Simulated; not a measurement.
## GaN (F-43m): Te_N, q = 0

Wanted: the geometry of Te_N at charge 0 in GaN (F-43m), and the states that it brings. We take a cell of 54 host atoms with 1 N taken out and 1 Te put in.

Main program and level: unnamed code; plane-wave PAW DFT, r2SCAN; relaxation and single points of a defect supercell.

## 1. The structure

The cell holds 54 atoms: 27 Ga, 26 N and 1 Te. Its edges and angles: a = 9.542 Å, b = 9.542 Å, c = 9.542 Å, α = 60.0°, β = 60.0°, γ = 60.0°. It derives from GaN (space group F-43m). Nearest the centre at fractional (0.417, 0.417, 0.417): Te28 at 0.00 Å, Ga29 at 1.95 Å, Ga45 at 1.95 Å, Ga33 at 1.95 Å, Ga27 at 1.95 Å, N46 at 3.18 Å, N34 at 3.18 Å, N16 at 3.18 Å.

As a file:

```xyz
54
Lattice="0.0000 6.7473 6.7473 6.7473 0.0000 6.7473 6.7473 6.7473 0.0000" Properties=species:S:1:pos:R:3 pbc="T T T"
Ga    0.0000    0.0000    0.0000
N     1.1245    1.1245    1.1245
Ga    2.2491    2.2491    0.0000
N     3.3736    3.3736    1.1245
Ga    4.4982    4.4982    0.0000
N     5.6227    5.6227    1.1245
Ga    2.2491    0.0000    2.2491
N     3.3736    1.1245    3.3736
Ga    4.4982    2.2491    2.2491
N     5.6227    3.3736    3.3736
Ga    6.7473    4.4982    2.2491
N     7.8718    5.6227    3.3736
Ga    4.4982    0.0000    4.4982
N     5.6227    1.1245    5.6227
Ga    6.7473    2.2491    4.4982
N     7.8718    3.3736    5.6227
Ga    8.9964    4.4982    4.4982
N    10.1209    5.6227    5.6227
Ga    0.0000    2.2491    2.2491
N     1.1245    3.3736    3.3736
Ga    2.2491    4.4982    2.2491
N     3.3736    5.6227    3.3736
Ga    4.4982    6.7473    2.2491
N     5.6227    7.8718    3.3736
Ga    2.2491    2.2491    4.4982
N     3.3736    3.3736    5.6227
Ga    4.4982    4.4982    4.4982
Te    5.6227    5.6227    5.6227
Ga    6.7473    6.7473    4.4982
N     7.8718    7.8718    5.6227
Ga    4.4982    2.2491    6.7473
N     5.6227    3.3736    7.8718
Ga    6.7473    4.4982    6.7473
N     7.8718    5.6227    7.8718
Ga    8.9964    6.7473    6.7473
N    10.1209    7.8718    7.8718
Ga    0.0000    4.4982    4.4982
N     1.1245    5.6227    5.6227
Ga    2.2491    6.7473    4.4982
N     3.3736    7.8718    5.6227
Ga    4.4982    8.9964    4.4982
N     5.6227   10.1209    5.6227
Ga    2.2491    4.4982    6.7473
N     3.3736    5.6227    7.8718
Ga    4.4982    6.7473    6.7473
N     5.6227    7.8718    7.8718
Ga    6.7473    8.9964    6.7473
N     7.8718   10.1209    7.8718
Ga    4.4982    4.4982    8.9964
N     5.6227    5.6227   10.1209
Ga    6.7473    6.7473    8.9964
N     7.8718    7.8718   10.1209
Ga    8.9964    8.9964    8.9964
N    10.1209   10.1209   10.1209
```

Screening for the image-charge correction: ε∞ = 6.00, ε0 = 10.56, computed on the host (DFPT, PBEsol, on the r2SCAN cell), and a cell off the functional's own equilibrium shifts the ionic part.

The cell's shortest repeat is 9.5 Å.

The total moment is held at 1 μB.

## 2. Geometry, r2SCAN

Random displacements of about 0.05 Å break the site symmetry at the start, so that the relaxation can reach a distorted minimum if there is one. Forces are taken on a 2×2×2 shifted mesh. The electron count is odd, so at least one spin is unpaired; this run locks the moment at 1 μB.

Contents of q0_M1.relax/input.yaml:

```yaml
crystal:
  lattice:
    - [0.0, 2.24909694, 2.24909694]
    - [2.24909694, 0.0, 2.24909694]
    - [2.24909694, 2.24909694, 0.0]
  atoms:
    - { symbol: Ga, position: [0.0, 0.0, 0.0] }
    - { symbol: "N", position: [0.25, 0.25, 0.25] }
  supercell: [3, 3, 3]
  defects: [{ substitution: { at: 27, symbol: Te } }]
basis:
  ecutwfc: 500
  xc_grid: 2
hamiltonian:
  xc: r2scan
  pseudopotentials: { kind: paw, paw: { folder: soft_1 } }
kpoints:
  mp_grid: { grid: [2, 2, 2], shift: [0.5, 0.5, 0.5] }
magnetization:
  spin_polarized: true
  initial_magnetization: 1
  spin_locking: { lock_magnetization: hard }
scf:
  occupations: { method: fixed }
  max_iter: 100
output:
  forces: true
  charged_corrections: { epsilon: 6.0, static_epsilon: 10.56 }
relax:
  f_tol: 0.02
  max_steps: 80
  random_displacement: { amplitude: 0.05, seed: 3448 }
checkpoint:
  write: "../q0_M1.relax.run"
  compress: false
  write_wavefunctions: true
  write_every: 100000
```

On the command line:

```console
> dft run input.yaml --threads 4 --pin off --max-ram 15073MiB --backend cpu --events-out ev --progress --plain --runs-dir out
```

Numbers of over 12 decimals in the logs are rounded to 6 here.

The program printed:

```text
[... repeated set-up lines and file paths are left out, and long positions are rounded to six places ...]
Warning: This run holds its total moment fixed (magnetization.spin_locking.lock_magnetization: hard) and mixes its density by anderson or broyden (scf.mixing.algorithm, typed or taken by auto). [...]
Engine: dft, aarch64-unknown-linux-gnu
Pseudopotentials: kind: paw
Pseudopotential: Ga, paw, valence charge 13, recommended cutoff 500 eV (meta_gga), soft_1/Ga.paw
Pseudopotential: N, paw, valence charge 5, recommended cutoff 500 eV (meta_gga), soft_1/N.paw
Pseudopotential: Te, paw, valence charge 16, recommended cutoff 500 eV (meta_gga), soft_1/Te.paw
Functional definition: r2SCAN
  parameter k0 = 0.174
  parameter k1 = 0.065
  parameter a1 = 4.9479
  exchange = r2scan_x(k0 = k0, k1 = k1, a1 = a1)
  correlation = r2scan_c
Crystal: 54 atoms, lattice volume = 614.353 Å³
Basis set: ecut = 500 eV, 15593 PW (Γ), exchange–correlation on 144×144×144 points (8 copies of the dense FFT grid, shifted against one another)
Bands: 303, of which v1, the nominal top of the filled ones, is band 249 counted from 1 (248 counted from 0)
Symmetry: 1 space group operations
k-points: 4 of 8 (time reversal used)
Non-local potential: Ga, projectors of the file, l = 0: 2, l = 1: 2, l = 2: 3, l = 3: 1
Non-local potential: N, projectors of the file, l = 0: 2, l = 1: 2, l = 2: 1
Non-local potential: Te, projectors of the file, l = 0: 2, l = 1: 2, l = 2: 2, l = 3: 1
PAW form: soft (Blöchl's): semilocal exchange-correlation on the pseudo side does not see the compensation charge
PAW frozen core: Ga, regenerated for the run's functional (the file was generated under x = pbe(κ = 0.804, μ = 0.219515), c = pbe(β = 0.066725))
PAW frozen core: N, regenerated for the run's functional (the file was generated under x = pbe(κ = 0.804, μ = 0.219515), c = pbe(β = 0.066725))
PAW frozen core: Te, regenerated for the run's functional (the file was generated under x = pbe(κ = 0.804, μ = 0.219515), c = pbe(β = 0.066725))
PAW one-centre angular grid: Ga, 590 points (default); XC on 160 Gauss nodes
PAW one-centre angular grid: N, 302 points (default); XC on 160 Gauss nodes
PAW one-centre angular grid: Te, 590 points (default); XC on 160 Gauss nodes
Initial density: superposition of atomic densities (chi_scale 0.1, normalization cell, long waves kept (reshape's long-wave potential 0.12 eV rms))
Starting moments: Σ|m| = 1 μB on 54 of 54 sites
Initial wavefunctions: pseudopotential atomic-orbital guess
Functional: x = r2scan, c = r2scan; τ floored in thin density (d = 2e-4 eV/Å³)
SCF iter   1: F=—  HF=-119362.658022 eV  |F-HF|=—  |Δ(HF+E_count)|=         —  Δρ=5.82e-2 (↑5.60e-2 ↓5.82e-2)  dr2=6.62e1  dr2_τ=1.93e0  dr2_m=2.65e-2  M=1.000 μB ∫|m|=1.037 μB  β_m=1.20  ethr=3.10e-3  ⟨swp⟩=5.0  Hψ=8378  notcnv=0  defer=412
preconditioner: auto → Resta (q_TF=auto, 2.634 Å⁻¹)  ε∞=4.4  [insulator: Δε(μ)=0.359 eV  Ē_g=17.966 eV  n_scr=168 (ndim 8)  ℏωp=33.1 eV  f_vac=0.000  ε∞_Penn≈4.4]
spin=Collinear: Resta preconditioning applied to the charge; magnetization (m = ρ↑ − ρ↓) channel mixes plain (no charge-response kernel on spin).
SCF iter   2: F=—  HF=-119352.169351 eV  |F-HF|=—  |Δ(HF+E_count)|=    1.05e1  Δρ=3.63e-2 (↑3.63e-2 ↓3.58e-2)  dr2=2.28e1  dr2_τ=1.00e-1  dr2_m=3.15e-3  M=1.000 μB ∫|m|=1.055 μB  β_m=1.20  ethr=3.10e-3  ⟨swp⟩=2.2  Hψ=3906  notcnv=0  defer=417  κ⁻¹=1.0e0(r=1)
SCF iter   3: F=—  HF=-119350.708372 eV  |F-HF|=—  |Δ(HF+E_count)|=    1.46e0  Δρ=1.73e-2 (↑1.70e-2 ↓1.73e-2)  dr2=3.88e0  dr2_τ=2.20e-2  dr2_m=2.34e-3  M=1.000 μB ∫|m|=1.032 μB  β_m=1.20  ethr=3.10e-3  ⟨swp⟩=2.5  Hψ=2864  notcnv=0  defer=411  κ⁻¹=7.4e-2(r=2)
SCF iter   4: F=—  HF=-119350.698551 eV  |F-HF|=—  |Δ(HF+E_count)|=   9.82e-3  Δρ=9.53e-3 (↑9.53e-3 ↓9.44e-3)  dr2=1.25e0  dr2_τ=1.10e-2  dr2_m=3.54e-4  M=1.000 μB ∫|m|=1.023 μB  β_m=1.20  ethr=7.81e-4  ⟨swp⟩=2.0  Hψ=2678  notcnv=0  defer=418  κ⁻¹=1.1e-2(r=3)
SCF iter   5: F=—  HF=-119350.620787 eV  |F-HF|=—  |Δ(HF+E_count)|=   7.78e-2  Δρ=2.31e-3 (↑2.31e-3 ↓2.19e-3)  dr2=5.75e-2  dr2_τ=4.51e-4  dr2_m=4.28e-4  M=1.000 μB ∫|m|=1.022 μB  β_m=1.20  ethr=2.52e-4  ⟨swp⟩=3.0  Hψ=4003  notcnv=0  defer=420  κ⁻¹=3.1e-4(r=4)
SCF iter   6: F=—  HF=-119350.655141 eV  |F-HF|=—  |Δ(HF+E_count)|=   3.44e-2  Δρ=1.64e-3 (↑1.49e-3 ↓1.64e-3)  dr2=2.69e-2  dr2_τ=1.44e-4  dr2_m=1.46e-4  M=1.000 μB ∫|m|=1.023 μB  β_m=1.20  ethr=1.16e-5  ⟨swp⟩=3.0  Hψ=3356  notcnv=0  defer=420  κ⁻¹=2.1e-4(r=5)
SCF iter   7: F=—  HF=-119350.676489 eV  |F-HF|=—  |Δ(HF+E_count)|=   2.13e-2  Δρ=4.74e-4 (↑4.74e-4 ↓3.73e-4)  dr2=2.26e-3  dr2_τ=1.51e-5  dr2_m=9.58e-5  M=1.000 μB ∫|m|=1.023 μB  β_m=1.20  ethr=5.41e-6  ⟨swp⟩=2.5  Hψ=3996  notcnv=0  defer=420  κ⁻¹=4.5e-5(r=6)
SCF iter   8: F=—  HF=-119350.676541 eV  |F-HF|=—  |Δ(HF+E_count)|=   5.19e-5  Δρ=1.79e-4 (↑1.79e-4 ↓1.79e-4)  dr2=4.10e-4  dr2_τ=3.02e-6  dr2_m=3.84e-6  M=1.000 μB ∫|m|=1.022 μB  β_m=1.20  ethr=4.54e-7  ⟨swp⟩=2.2  Hψ=4390  notcnv=0  defer=420  κ⁻¹=1.2e-5(r=7)
SCF iter   9: F=—  HF=-119350.676914 eV  |F-HF|=—  |Δ(HF+E_count)|=   3.73e-4  Δρ=8.89e-5 (↑8.69e-5 ↓8.89e-5)  dr2=6.74e-5  dr2_τ=9.63e-7  dr2_m=2.42e-6  M=1.000 μB ∫|m|=1.021 μB  β_m=1.20  ethr=8.25e-8  ⟨swp⟩=2.1  Hψ=4026  notcnv=0  defer=420  κ⁻¹=2.1e-6(r=8)
SCF iter  10: F=—  HF=-119350.677146 eV  |F-HF|=—  |Δ(HF+E_count)|=   2.32e-4  Δρ=4.33e-5 (↑4.33e-5 ↓4.11e-5)  dr2=1.40e-5  dr2_τ=1.84e-7  dr2_m=1.67e-7  M=1.000 μB ∫|m|=1.021 μB  β_m=1.20  ethr=1.36e-8  ⟨swp⟩=2.1  Hψ=3976  notcnv=0  defer=420  κ⁻¹=7.9e-7(r=8)
SCF iter  11: F=—  HF=-119350.677202 eV  |F-HF|=—  |Δ(HF+E_count)|=   5.63e-5  Δρ=2.63e-5 (↑2.53e-5 ↓2.63e-5)  dr2=5.66e-6  dr2_τ=5.54e-8  dr2_m=4.17e-8  M=1.000 μB ∫|m|=1.021 μB  β_m=1.20  ethr=2.01e-9  ⟨swp⟩=4.0  Hψ=8068  notcnv=0  κ⁻¹=8.6e-7(r=8)
SCF iter  12: F=-119350.677222 eV  HF=-119350.677219 eV  |F-HF|=2.50e-6  |Δ(HF+E_count)|=   1.68e-5  Δρ=1.29e-5 (↑1.29e-5 ↓1.29e-5)  dr2=1.72e-6  dr2_τ=1.63e-8  dr2_m=1.09e-8  M=1.000 μB ∫|m|=1.021 μB  ethr=1.14e-9  ⟨swp⟩=3.0  Hψ=6432  notcnv=0
SCF 1 converged in 12 iterations: F = -119350.677222 eV  dr2 = 1.72e-6
  greatest PAW one-centre occupation: 0.999 electrons in one spin orbital (limit 2), on the Te atom at site 27 (counted from 0), in its partial waves of l = 2
relax step   1: F+E_penalty+E_count = -119350.67722157 eV  Δ(F+E_penalty+E_count) = +0.000e0 eV  max|allowed force component| = 1.256e1 eV/Å  Δτ_max = 0.0000 Å  (12 SCF iters, dr2 threshold 1.00e-5 eV, accepted)
[... the SCF cycles and remarks between the steps are left out from here to the last step ...]
[...]
SCF iter   1: F=—  HF=-119364.639874 eV  |F-HF|=—  |Δ(HF+E_count)|=         —  Δρ=3.23e-4 (↑3.17e-4 ↓3.23e-4)  dr2=1.07e-3  dr2_τ=6.73e-4  dr2_m=1.78e-5  M=1.000 μB ∫|m|=1.065 μB  β_m=1.20  ethr=4.25e-6  ⟨swp⟩=5.0  Hψ=5498  notcnv=0  defer=420
SCF iter   2: F=—  HF=-119364.640516 eV  |F-HF|=—  |Δ(HF+E_count)|=   6.42e-4  Δρ=2.30e-4 (↑2.30e-4 ↓2.23e-4)  dr2=5.54e-4  dr2_τ=1.07e-6  dr2_m=8.69e-7  M=1.000 μB ∫|m|=1.065 μB  β_m=1.20  ethr=2.16e-7  ⟨swp⟩=2.0  Hψ=4618  notcnv=0  defer=420  κ⁻¹=1.0e0(r=1)
SCF iter   3: F=—  HF=-119364.640469 eV  |F-HF|=—  |Δ(HF+E_count)|=   4.76e-5  Δρ=1.18e-4 (↑1.12e-4 ↓1.18e-4)  dr2=1.58e-4  dr2_τ=6.19e-7  dr2_m=3.14e-7  M=1.000 μB ∫|m|=1.065 μB  β_m=1.20  ethr=1.11e-7  ⟨swp⟩=2.6  Hψ=3458  notcnv=0  defer=400  κ⁻¹=1.5e-1(r=2)
SCF iter   4: F=—  HF=-119364.640483 eV  |F-HF|=—  |Δ(HF+E_count)|=   1.42e-5  Δρ=2.84e-5 (↑2.66e-5 ↓2.84e-5)  dr2=1.70e-5  dr2_τ=9.71e-8  dr2_m=2.74e-7  M=1.000 μB ∫|m|=1.065 μB  β_m=1.20  ethr=3.19e-8  ⟨swp⟩=2.0  Hψ=3926  notcnv=0  defer=400  κ⁻¹=6.1e-3(r=3)
SCF iter   5: F=—  HF=-119364.640462 eV  |F-HF|=—  |Δ(HF+E_count)|=   2.11e-5  Δρ=1.66e-5 (↑1.66e-5 ↓1.59e-5)  dr2=5.99e-6  dr2_τ=2.55e-8  dr2_m=4.83e-8  M=1.000 μB ∫|m|=1.065 μB  β_m=1.20  ethr=3.42e-9  ⟨swp⟩=2.0  Hψ=3868  notcnv=0  defer=400  κ⁻¹=2.1e-3(r=4)
SCF iter   6: F=—  HF=-119364.640464 eV  |F-HF|=—  |Δ(HF+E_count)|=   2.05e-6  Δρ=9.21e-6 (↑9.21e-6 ↓8.70e-6)  dr2=1.60e-6  dr2_τ=7.49e-9  dr2_m=5.16e-8  M=1.000 μB ∫|m|=1.065 μB  β_m=1.20  ethr=1.21e-9  ⟨swp⟩=2.0  Hψ=3276  notcnv=0  defer=400  κ⁻¹=7.6e-4(r=5)
SCF iter   7: F=—  HF=-119364.640464 eV  |F-HF|=—  |Δ(HF+E_count)|=   3.85e-7  Δρ=6.17e-6 (↑6.17e-6 ↓5.42e-6)  dr2=5.78e-7  dr2_τ=2.17e-9  dr2_m=2.84e-9  M=1.000 μB ∫|m|=1.065 μB  β_m=1.20  ethr=3.22e-10  ⟨swp⟩=2.0  Hψ=3972  notcnv=0  defer=400  κ⁻¹=1.9e-4(r=6)
SCF iter   8: F=—  HF=-119364.640464 eV  |F-HF|=—  |Δ(HF+E_count)|=   1.04e-8  Δρ=1.79e-6 (↑1.79e-6 ↓1.63e-6)  dr2=7.28e-8  dr2_τ=2.80e-10  dr2_m=1.28e-9  M=1.000 μB ∫|m|=1.065 μB  β_m=1.20  ethr=2.01e-11  ⟨swp⟩=2.0  Hψ=7825  notcnv=0  κ⁻¹=3.5e-5(r=7)
SCF iter   9: F=-119364.640464 eV  HF=-119364.640464 eV  |F-HF|=2.80e-8  |Δ(HF+E_count)|=   4.41e-8  Δρ=1.06e-6 (↑1.06e-6 ↓9.00e-7)  dr2=1.97e-8  dr2_τ=1.19e-10  dr2_m=4.26e-10  M=1.000 μB ∫|m|=1.065 μB  ethr=1.46e-11  ⟨swp⟩=3.0  Hψ=5096  notcnv=0
SCF 7 converged in 9 iterations: F = -119364.640464 eV  dr2 = 1.97e-8
relax step   7: F+E_penalty+E_count = -119364.64046411 eV  Δ(F+E_penalty+E_count) = -5.585e-4 eV  max|allowed force component| = 1.370e-2 eV/Å  Δτ_max = 0.0047 Å  (9 SCF iters, accepted)
NSCF: frozen V_eff on 4 k-points
the band table was solved once a step of the walk had ended and its energy, with any forces and stress, was formed, with the checks that follow a solve (9421 applications of the Hamiltonian). They found nothing against the state; [...]
iter 1 solved again at ethr=3.98e-12 eV; its pass at ethr=3.10e-3 eV (dr2=1.98e-8 eV) is discarded
SCF iter   1: F=—  HF=-119364.640464 eV  |F-HF|=—  |Δ(HF+E_count)|=         —  Δρ=1.06e-6 (↑1.06e-6 ↓9.01e-7)  dr2=1.98e-8  dr2_τ=1.19e-10  dr2_m=4.26e-10  M=1.000 μB ∫|m|=1.065 μB  β_m=1.20  ethr=3.98e-12  ⟨swp⟩=2.0  Hψ=8654  notcnv=0
SCF iter   2: F=-119364.640464 eV  HF=-119364.640464 eV  |F-HF|=1.40e-8  |Δ(HF+E_count)|=   1.71e-8  Δρ=7.97e-7 (↑7.97e-7 ↓7.29e-7)  dr2=1.47e-8  dr2_τ=5.31e-11  dr2_m=4.26e-11  M=1.000 μB ∫|m|=1.065 μB  ethr=3.97e-12  ⟨swp⟩=2.5  Hψ=4448  notcnv=0
SCF 8 converged in 2 iterations: F = -119364.640464 eV  dr2 = 1.47e-8
NSCF: frozen V_eff on 4 k-points
the band table was solved once a step of the walk had ended and its energy, with any forces and stress, was formed, with the checks that follow a solve (7349 applications of the Hamiltonian). They found nothing against the state; [...]
SCF converged after 2 iterations
Stability not checked: this state was not tested for a lower state beside it, because the mixer in use, unlike msr1, does not test its closes by its own steps (another_mixer; see scf.mixing.algorithm and scf.lower_state_search)
Magnetization: 1.0000 μB (249.0000 up, 248.0000 down)
Absolute magnetization: 1.0584 μB (∫|ρ↑−ρ↓|, with the PAW one-centre terms)
Spin contamination: 0.0015 ħ² per cell (⟨S²⟩ above its minimum at these occupations)
Per-site moments (μB) at R_I (Å): [(0.00171984, 0.802082), (0.021422, 0.802082), (0.0028532, 0.787092), [... 51 left out ...]
Free energy (F): -119364.640464 eV
Harris-Foulkes:  -119364.640464 eV  (|F-HF|=1.40e-8)
Internal energy: -119364.640464 eV  (E = F + TS)
E sigma→0 (E₀):  -119364.640464 eV
Fermi energy:    13.065092 (↑ 13.384072, ↓ 10.299836) eV
--- Per-component energies (eV) ---
  E_band       = -417.155145
  E_kinetic    = 6575.378856
  E_local      = -38815.445657  (includes V_loc(G=0)·N_el)
  E_nonlocal   = -1396.758378
  E_hartree    = 24714.501061
  E_xc         = -3197.467855
  E_vxc        = -3827.306276  (∫ρ·V_xc dr)
  E_paw        = -62382.818887  (= ΣΔE_a)
  E_vpaw       = -12590.904121  (= ΣTr[D̂ρ^β])
  E_aug_tail   = 0.000597  (compensation charges beyond the density's cutoff)
  E_vtau       = 208.877780  (kinetic-family band-sum trace: ∫τ·v_τ [+ j·A + Jᵃ·Aᵃ] dr)
  E_ewald      = -44843.913625
  E_core_change = -18.116575  (= ΣΔE_core)
  E_smearing   = -0.000000  (= −TS)
  E_closure    = 0.000000  (closes the sum)
  Σ components = -119364.640464   (vs F -119364.640464, Δ=0.00e0)
--- Forces (eV/Å), atoms counted from 1 ---
  atom   1  Ga     0.00059378     0.00138778    -0.00167009
  atom   2  N      0.00003619     0.00675554    -0.00048317
  [... 9 atoms left out ...]
  atom  12  N      0.00368798    -0.00050416    -0.00492507
  [... 3 atoms left out ...]
  atom  16  N     -0.00401917     0.00336587     0.01285151
  [... 10 atoms left out ...]
  atom  27  Ga    -0.00706969    -0.01075812    -0.01196984
  atom  28  Te     0.00355187    -0.00540359     0.01248987
  atom  29  Ga     0.00091606     0.00138692     0.00310660
  atom  30  N     -0.00018074    -0.00046256     0.00305056
  [... 2 atoms left out ...]
  atom  33  Ga    -0.00495895     0.01158953    -0.00854795
  atom  34  N     -0.00694330    -0.01030647    -0.00710775
  [... 10 atoms left out ...]
  atom  45  Ga     0.00273205     0.00113297     0.00010737
  atom  46  N      0.00158486    -0.00386866    -0.00357279
  [... 8 atoms left out ...]
  max |Σ_I F_I| component: 4.51e-3 eV/Å
--- Band table (eV; the first three rows and the last of 8) ---
  k-point 0 ↑: bands = ["-26.2278", "-26.2273", "-26.2263", "-26.1892", [... 295 left out ...] "19.4597", "19.7295", "20.3616", "20.3652"]
  k-point 1 ↑: bands = ["-26.2278", "-26.2273", "-26.2263", "-26.1892", [... 295 left out ...] "19.2207", "19.4575", "19.7853", "19.9507"]
  [... further k-points left out ...]
--- Relaxed structure (7 steps of the walk, 7 accepted, 0 SCFs on fresh bases) ---
  F+E_penalty+E_count = -119364.64046411 eV   max|allowed force component| = 1.370e-2 eV/Å
  atoms:
    - { symbol: Ga, position: [0.000216, 0.000144, -1.748029585306064e-5] }
    - { symbol: N, position: [0.083370, 0.083411, 0.083134] }
    [... 9 atoms left out ...]
    - { symbol: N, position: [0.075408, 0.418409, 0.755885] }
    [... 3 atoms left out ...]
    - { symbol: N, position: [0.075198, 0.756095, 0.418324] }
    [... 10 atoms left out ...]
    - { symbol: Ga, position: [0.314123, 0.314023, 0.313884] }
    - { symbol: Te, position: [0.416455, 0.416846, 0.416389] }
    - { symbol: Ga, position: [0.314941, 0.314816, 0.723477] }
    - { symbol: N, position: [0.418394, 0.418307, 0.756023] }
    [... 2 atoms left out ...]
    - { symbol: Ga, position: [0.314753, 0.724151, 0.314502] }
    - { symbol: N, position: [0.418468, 0.756201, 0.418240] }
    [... 10 atoms left out ...]
    - { symbol: Ga, position: [0.723573, 0.314864, 0.314729] }
    - { symbol: N, position: [0.756268, 0.418289, 0.418143] }
    [... 8 atoms left out ...]
```

Elapsed: 19 min, on 4 threads of Arm Neoverse V1, shared host; peak memory 6.3 GiB; 73 min of CPU time.

Relaxation path:

```csv
step,energy less that of the first step (eV),largest force component (eV/Å)
1,0.0000,12.5612
2,-9.4285,5.0850
3,-13.6185,1.2877
4,-13.8415,0.6365
5,-13.9592,0.0848
6,-13.9627,0.0322
7,-13.9632,0.0137
```

The atoms that moved most (Å, from the sites as typed, ahead of the random displacement, the mean shift of all atoms taken out):

```csv
atom,dx,dy,dz,length
Ga27,-0.265,-0.265,-0.265,0.460
Ga33,0.257,-0.257,0.257,0.445
Ga29,0.254,0.255,-0.255,0.441
Ga45,-0.254,0.254,0.254,0.440
N10,0.025,-0.047,-0.048,0.072
N22,-0.047,0.025,-0.047,0.072
N26,-0.047,-0.047,0.025,0.071
N34,0.049,0.019,0.048,0.071
```

The largest force component ends at 0.0137 eV/Å, within the tolerance of 0.02 eV/Å. The energy fell by 13.96 eV, counted from the randomly displaced start.

Neighbours of Te28 at the end:

| atom | distance (Å) |
| --- | --- |
| Ga29 | 2.393 |
| Ga45 | 2.393 |
| Ga33 | 2.394 |
| Ga27 | 2.397 |
| N10 | 3.239 |
| N26 | 3.239 |
| N22 | 3.240 |
| N16 | 3.247 |
| N12 | 3.247 |
| N32 | 3.247 |
| N44 | 3.249 |
| N24 | 3.249 |
| N40 | 3.251 |
| N34 | 3.257 |
| N30 | 3.257 |
| N46 | 3.258 |

(Part 1 of 2 ends here.)

[Logs are printed without paths, hosts, clocks, repeated set-up lines and the standing remarks that a program may print on its own settings, such as how far it seeks lower states.]

[Hosts, paths, dates, database ids (printed as entryN), source tags and the programs' standing remarks are cut or masked in the printed files.]

[A defect's name tells the site on which it was built; relaxed atoms can leave that site.]

[For some hosts the program warned that the k-mesh of the response run may be too coarse for force constants and the static dielectric constant; such warnings are not shown here.]
